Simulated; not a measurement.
Entries from a set of simulations; values are calculated unless marked as measured.

**PrMg3: spectral function in the small cell's zone**

Symmetry: Fm-3m, No. 225, cubic system. The conventional cell has a = 7.415 Å, b = 7.415 Å, c = 7.415 Å, α = 90.00°, β = 90.00°, γ = 90.00°. Pr has 8 Mg at 3.21 Å nearest. Nearest to Mg lie 4 Pr at 3.21 Å and 4 Mg at 3.21 Å. Nearest to Mg lie 8 Mg at 3.21 Å. Farther neighbours are not listed.

```yaml
method: DFT, LDA+U, plane-wave PAW, default files, scalar-relativistic
program: unnamed code
settings: cutoff 420 eV, 8×8×8 k-mesh, Fermi-Dirac occupations, smearing width 0.05 eV, collinear spin, photon energies (21.2, 60, 250, 1486.7, 5414.7) eV, gaussian fwhm 0.2 eV, lorentzian fwhm at zero 0.05 eV, lorentzian slope 0.08 eV per eV, sample temperature 20 K, light unpolarised, analyser angle 54.7 deg from the beam (unpolarised) or the polarisation (linear), emission gaussian fwhm 0.8 eV, DOS k mesh 12×12×12, DOS method tetrahedron, spectral half width 0.08 eV, supercell matrix ([2, 1, 1], [1, 2, 1], [1, 1, 2]), paw, starting moments 2 0 0 0 μB
cost: 1 run, 34 s in all on 4 threads of Intel Xeon Platinum 8488C (Sapphire Rapids), shared host (the runs of this entry)
notes: In doubt: a part-filled 4f shell, where there is one, can sit in one of many states, so energies may not be the lowest and differences between runs may mislead; derivatives with an open 4f shell can jump between states, which bears on forces and vibrations. The run is spin-polarised, with a total moment of 2.23 μB a cell (absolute 2.24). The program’s warnings: filled band counts differ across k points, given moment on shells and open shell order search. At 1486.7 eV the valence spectrum has its highest listed peaks within 13 eV at 0.8 eV (Pr 5d) and 4.7 eV (Pr 4f), and the deeper Pr 5p line at 18.6 eV is higher still (without the spin–orbit splitting that a measurement shows). Band theory can’t give the multiplets or the screened and unscreened peaks that open f shells show in photoemission, so the f part is a rough guide. Spin–orbit coupling is left out, which matters for the heavy atoms here.
least_gap_of_the_main_run_on_its_meshes_and_path: under 0.05 eV or none
weight_of_the_stored_levels_near_the_edges_6_ev_each_way_at_most_held_by_levels_of_under_half_a_state: 62 %, in 15.7 levels a point
strongest_listed_peak_within_13_ev_of_the_zero_at_1486p7_ev: 4.7 eV binding, mostly Pr 4f
strongest_listed_peak_within_13_ev_of_the_zero_at_21p2_ev: 0.8 eV binding, mostly Pr 5d
pr_4f_centre_of_the_filled_part: -4.59 eV (2.0 states an atom)
```

In PrMg3, 15 % of the unfolded weight of the stored levels near the edges (6 eV each way at most) lies in levels of weight 0.8 or more, which follow one band of the small cell, and 62 % in levels under 0.5; close or degenerate levels can share a band's weight without a visible splitting, and the cell has no clear gap on its mesh. At 21.2 eV the valence spectrum has its highest listed peaks within 10.8 eV at 0.2 eV (Pr 5d), 0.8 eV (Pr 5d) and 2.3 eV (Pr 5d).

[Logs are printed without paths, hosts, clocks, repeated set-up lines and the standing remarks that a program may print on its own settings, such as how far it seeks lower states.]

[Hosts, paths, dates, database ids (printed as entryN), source tags and the programs' standing remarks are cut or masked in the printed files.]

[Maps of the electrostatic potential energy from the program leave out the sawtooth potential of an applied field or a dipole correction, so their vacuum need not be flat; work functions include it.]
